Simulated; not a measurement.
# NiHO2: parallel and opposed starts, part 2 of 2

A self-consistent run ends on one state, which hangs on the start. Several orders of NiHO2 are therefore started and their energies compared.

Plane-wave spin-polarised DFT; first run at PBEsol with U = 7.8 eV on Ni d; each input names its own settings.

So far, largest site moment (μB): step 2 (run 1 (ferro +)) 1.33; step 3 (run 2 (antiferro q=(0,1/2,1/2) +−)) 1.27; step 4 (run 3 (antiferro q=(1/2,1/2,0) +−)) 1.29.

### Step 5. Start 4: antiferro q=(1/2,1/2,1/2) +−

Level of this step: PBEsol with U = 7.8 eV on Ni d; plane-wave spin-polarised DFT, collinear, default PAW files, self-consistent single point.

To compare like with like, the orbital state of the lowest run so far is carried over.

This order needs a doubled cell of 8 atoms.

This run holds the same structure in another cell (c 4.549 → 4.880 Å, α 104.5 → 71.6°, β 102.7 → 65.4°).

Contents of input.yaml:

```yaml
crystal:
  lattice:
    - [5.35177, -2.852506, 0.0]
    - [5.35177, 0.0, 0.0]
    - [1.540417, -1.426253, 4.404821]
  atoms:
    - { symbol: Ni, position: [0.5012285, 0.002238, 0.997543], spin: 2.0 }
    - { symbol: Ni, position: [0.0012285, 0.002238, 0.997543], spin: -2.0 }
    - { symbol: H, position: [0.765921, 0.491793, 0.468158] }
    - { symbol: H, position: [0.265921, 0.491793, 0.468158] }
    - { symbol: O, position: [0.887219, 0.401296, 0.225562] }
    - { symbol: O, position: [0.387219, 0.401296, 0.225562] }
    - { symbol: O, position: [0.6122565, 0.604673, 0.775487] }
    - { symbol: O, position: [0.1122565, 0.604673, 0.775487] }
magnetization:
  spin_polarized: true
kpoints:
  mp_grid: { grid: [11, 11, 11] }
hamiltonian:
  xc: pbesol
  hubbard:
    occupation_matrices:
      a0_more:
        matrix:
          - [0.9973, 0.0014, 0.0, -0.0005, 0.0]
          - [0.0014, 0.9878, 0.0, 0.0073, 0.0]
          - [0.0, 0.0, 0.8724, 0.0, -0.0899]
          - [-0.0005, 0.0073, 0.0, 0.9907, 0.0]
          - [0.0, 0.0, -0.0899, 0.0, 0.9315]
      a0_less:
        matrix:
          - [0.9964, -0.0214, 0.0, 0.0169, 0.0]
          - [-0.0214, 0.4783, 0.0, 0.4112, 0.0]
          - [0.0, 0.0, 0.5203, 0.0, -0.3558]
          - [0.0169, 0.4112, 0.0, 0.672, 0.0]
          - [0.0, 0.0, -0.3558, 0.0, 0.7322]
    sites:
      - { site: 0, l: d, u_eff: 7.8, starting_ns: [{ spin: up, occupation_matrix: a0_more }, { spin: down, occupation_matrix: a0_less }] }
      - { site: 1, l: d, u_eff: 7.8, starting_ns: [{ spin: up, occupation_matrix: a0_less }, { spin: down, occupation_matrix: a0_more }] }
scf:
  occupations: { method: fermi_dirac, width: 0.05 }
  lower_state_search: "off"
checkpoint:
  write: ground.run
  compress: false
  write_wavefunctions: false
  write_every: 100000
```

Command:

```sh
dft run input.yaml --threads 2 --pin off --max-ram 5120MiB --backend cpu --events-out ev --progress --plain --runs-dir out
```

Numbers of over 12 decimals in the logs are rounded to 6 here.

The log of the run:

```text
[...]
Crystal: 8 atoms, lattice volume = 67.244 Å³
Basis set: ecut = 420 eV, 1311 PW (Γ), FFT grids on a1−a2, a2, a3
Bands: 41, of which v1, the nominal top of the filled ones, is band 31 counted from 1 (30 counted from 0)
Symmetry: 2 space group operations
[...]
k-points: 366 of 1331 (time reversal used)
[...]
Free energy (F): -13875.993607 eV
[...]
Internal energy: -13875.990264 eV  (E = F + TS)
E sigma→0 (E₀):  -13875.991935 eV
Entropy (-TS):   -0.003343 eV (-0.418 meV/atom)
Fermi energy:    7.366560 eV
[...]
--- Specified on-site occupations, and those of the state reported ---
  electrons in the specified blocks: 16.3578 specified, 16.3580 found
[...]
Occupation matrices written to <dir>
[key lines of the parts left out:]
SCF converged after 19 iterations
Magnetization: 0.0000 μB (31.0000 up, 31.0000 down)
```

The job ended after 93 s (2 threads of Arm Neoverse V1, shared host; peak memory 1.5 GiB).

The run ends antiferromagnetic, with moments up to 1.31 μB, 6.90 meV an atom above the first run in free energy.

### Step 6. Order 5, typed as antiferro q=(0,1/2,0) +−

To compare like with like, the orbital state of the lowest run so far is carried over.

The cell is doubled to 8 atoms to hold this order.

This run holds the same structure in another cell (a 6.065 → 3.032 Å, b 5.352 → 6.065 Å, c 4.880 → 4.549 Å, α 71.6 → 102.7°, β 65.4 → 102.7°, γ 28.1 → 56.1°).

input.yaml, the sections that differ from step 5:

```yaml
crystal:
  lattice:
    - [2.675885, -1.426253, 0.0]
    - [5.35177, 2.852506, 0.0]
    - [-1.135468, 0.0, 4.404821]
  atoms:
    - { symbol: Ni, position: [0.002238, 0.001119, 0.997543], spin: 2.0 }
    - { symbol: Ni, position: [0.002238, 0.501119, 0.997543], spin: -2.0 }
    - { symbol: H, position: [0.491793, 0.2458965, 0.468158] }
    - { symbol: H, position: [0.491793, 0.7458965, 0.468158] }
    - { symbol: O, position: [0.401296, 0.200648, 0.225562] }
    - { symbol: O, position: [0.401296, 0.700648, 0.225562] }
    - { symbol: O, position: [0.604673, 0.3023365, 0.775487] }
    - { symbol: O, position: [0.604673, 0.8023365, 0.775487] }
kpoints:
  mp_grid: { grid: [12, 6, 6] }
# magnetization, hamiltonian, scf, checkpoint: as in step 5
```

The log of the run:

```text
[...]
Crystal: 8 atoms, lattice volume = 67.244 Å³
Basis set: ecut = 420 eV, 1303 PW (Γ)
Bands: 41, of which v1, the nominal top of the filled ones, is band 31 counted from 1 (30 counted from 0)
Symmetry: 1 space group operations
[...]
k-points: 220 of 432 (time reversal used)
[...]
Starting moments: Σ|m| = 4 μB on 2 of 8 sites
[...]
Free energy (F): -13875.948851 eV
[...]
Internal energy: -13875.942757 eV  (E = F + TS)
E sigma→0 (E₀):  -13875.945804 eV
Entropy (-TS):   -0.006094 eV (-0.762 meV/atom)
Fermi energy:    7.334634 eV
[...]
--- Specified on-site occupations, and those of the state reported ---
  electrons in the specified blocks: 16.3578 specified, 16.3613 found
[...]
Occupation matrices written to <dir>
[key lines of the parts left out:]
SCF converged after 23 iterations
Magnetization: 0.0000 μB (31.0000 up, 31.0000 down)
```

It took 2.3 min on 2 threads; peak memory 1.2 GiB; 4.7 min of CPU time.

The run ends antiferromagnetic, with moments up to 1.28 μB, 12.5 meV an atom above the first run in free energy.

### Step 7. Ranking

Lowest of the starts tried; no proof of the ground state. Ranking, by row:

```
                 typed order        final state  order kept  energy over the lowest (meV an atom)  energy (meV a magnetic atom)  largest moment (μB)  net moment (μB a cell)  atoms
                     ferro +      ferromagnetic         yes                                     0                             0                 1.33                       1      4
antiferro q=(1/2,1/2,1/2) +-  antiferromagnetic         yes                                 6.899                          27.6                1.307                       0      8
    antiferro q=(0,1/2,0) +-  antiferromagnetic         yes                                 12.49                         49.98                 1.28                       0      8
  antiferro q=(1/2,1/2,0) +-  antiferromagnetic         yes                                 13.97                          55.9                1.287                       0      8
  antiferro q=(0,1/2,1/2) +-  antiferromagnetic         yes                                 14.17                         56.67                1.268                       0      8
```

### Step 8. Do the couplings give these energies?

Couplings from a run on the lowest state (constrained moments), for some of the shells:

```
 pair  distance (Å)  mean J (meV)  range within the shell (meV)
Ni–Ni          2.85          5.46                             0
Ni–Ni          3.03          2.99                             0
Ni–Ni          4.55          1.85                             0
Ni–Ni          4.88          3.17                             0
Ni–Ni          5.05        0.0699                             0
Ni–Ni          5.35        0.0232                             0
Ni–Ni          5.37         0.249                             0
Ni–Ni          5.71         0.927                             0
Ni–Ni          6.06          1.04                             0
```

With E = −Σ J e·e over ordered pairs, summed pair by pair out to 11.65 Å, the orders cost (meV a magnetic atom):

```
                 typed order  self-consistent  from the couplings
                     ferro +              0.0                 0.0
antiferro q=(1/2,1/2,1/2) +-             27.6                32.7
    antiferro q=(0,1/2,0) +-             50.0                47.2
  antiferro q=(1/2,1/2,0) +-             55.9                51.3
  antiferro q=(0,1/2,1/2) +-             56.7                55.0
```

### Step 9. Outcome

| Quantity | Value |
| --- | --- |
| lowest state found | ferromagnetic (typed ferro +) |
| largest site moment in that state | 1.33 μB |
| net moment a cell in that state | 1 μB |
| next state | antiferromagnetic, 27.6 meV a magnetic atom higher |

**Reading.** Of the runs that finished, the ferromagnetic state from the start «ferro +» lies lowest, with moments up to 1.33 μB, 28 meV a magnetic atom below the next, an antiferromagnetic state. The moments on Ni change by no more than 5 % between the orders, so they keep their size. The couplings rank the orders as the self-consistent runs do; the largest miss is 5.09 meV, on an order at 27.6 meV.

To bear in mind: The k meshes of the cells are not all equivalent, which blurs small differences. Only free energies at a smearing of 0.05 eV are compared; with states at the Fermi level the differences shift at zero width. Only the starts of this study were tried, which is no proof of the ground state: further patterns and wavevectors are not in the ranking. The cell is a computed entry of a database, at its computed volume; whether it is the phase that this substance takes at low temperature was not checked, so the results belong to this structure alone. This state has no gap, for one spin at least. Whether the real crystal is a metal was not checked: correlation or a distortion that this level or cell lacks can open a gap in such compounds, and a U can create order in a metal.

[Logs and program files are shortened in this print: banners, set-up blocks, solver, clock and traceback lines can be left out without a mark of their own.]

[Logs are printed without paths, hosts, clocks, repeated set-up lines and the standing remarks that a program may print on its own settings, such as how far it seeks lower states.]

[Hosts, paths, dates, database ids (printed as entryN), source tags and the programs' standing remarks are cut or masked in the printed files.]

[Where a cell is said to come from a database of computed structures, the database is the Materials Project.]
